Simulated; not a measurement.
## GaAs (F-43m): mode 4 T2 against volume, fitted and tested on a withheld row

System: GaAs (F-43m), 1 Ga and 1 As in the cell. From the study “GaAs (F-43m): zone-centre modes under pressure”.

Method: DFT PBE, scalar-relativistic, plane waves, PAW; PAW set soft_1. Settings shared by all rows: cutoff 420 eV, 12×12×12 k-mesh. At volume ratio 1.02, 1.04 and 1.06 the gap on the mesh is under 0.05 eV, where mesh and smearing no longer suit, so these members are left out. These are harmonic frequencies at zero temperature: anharmonic shifts, linewidths and thermal expansion are left out. Only the zone centre was solved, so an instability at another wavevector cannot show here.

Each mode is tracked from rest by its pattern, and modes that stay within 0.3 cm⁻¹ of each other stand once; members with a gap under 0.05 eV are left out; shape and atoms are relaxed in each cell where symmetry leaves them free.

Results; the value marked ? is withheld:

| volume (Å³/atom) | mode 4 T2 (cm⁻¹) |
| --- | --- |
| 21.342 | 285.94 |
| 21.816 | 278.58 |
| 22.29 | 271.52 |
| 22.764 | 264.73 |
| 23.239 | ? |
| 23.476 | 255.02 |
| 23.713 | 251.90 |

Q: Fit the rows given and predict the mode 4 T2 at volume = 23.239 Å³/atom.

**Law.** A mode obeys ln ω = const − γ ln V where its Grüneisen parameter γ is constant; over this range γ drifts, so a parabola in u = ln(V/22.764) is fitted. In symbols, ln ω = c0 + c1 u + c2 u², with mode 4 T2 in cm⁻¹.

**Fit.** Least squares on 6 rows gives c0 = 5.57868, c1 = -1.2081 and c2 = -0.1957.

| volume (Å³/atom) | ln ω | computed | fit | computed − fit |
| --- | --- | --- | --- | --- |
| 21.342 | 5.6558 | 285.94 | 285.943 | -0.003 |
| 21.816 | 5.6297 | 278.58 | 278.583 | -0.003 |
| 22.29 | 5.6040 | 271.52 | 271.514 | 0.006 |
| 22.764 | 5.5787 | 264.73 | 264.722 | 0.008 |
| 23.476 | 5.5413 | 255.02 | 255.006 | 0.014 |
| 23.713 | 5.5290 | 251.90 | 251.895 | 0.005 |

At u = 0 the slope gives γ = −c1 = 1.21, and γ changes by −2 c2 = 0.391 per unit of ln V.

**Prediction.** At volume = 23.239 Å³/atom, the fit gives ln ω = 5.5536, so the law predicts 258.178 cm⁻¹. The computed value is 258.20 cm⁻¹, 0.022 above the prediction (under 0.1 % of it). The row lies between fitted rows, so this is an interpolation.

Measured cost of this study's runs, whether or not they are used above (PBE, GaAs, 2 atoms, k-mesh 12×12×12, cutoff 420 eV), all on 4 threads of AMD EPYC 7B13 (Zen 3), shared host:

| run | runs | wall time |
| --- | --- | --- |
| cell relaxation | 2 | 2.9 to 6.2 s each |
| DFPT phonons | 7 | 9.1 to 10 s each |
| SCF | 6 | 1.2 to 1.4 s each |

[Hosts, paths, dates, database ids (printed as entryN), source tags and the programs' standing remarks are cut or masked in the printed files.]
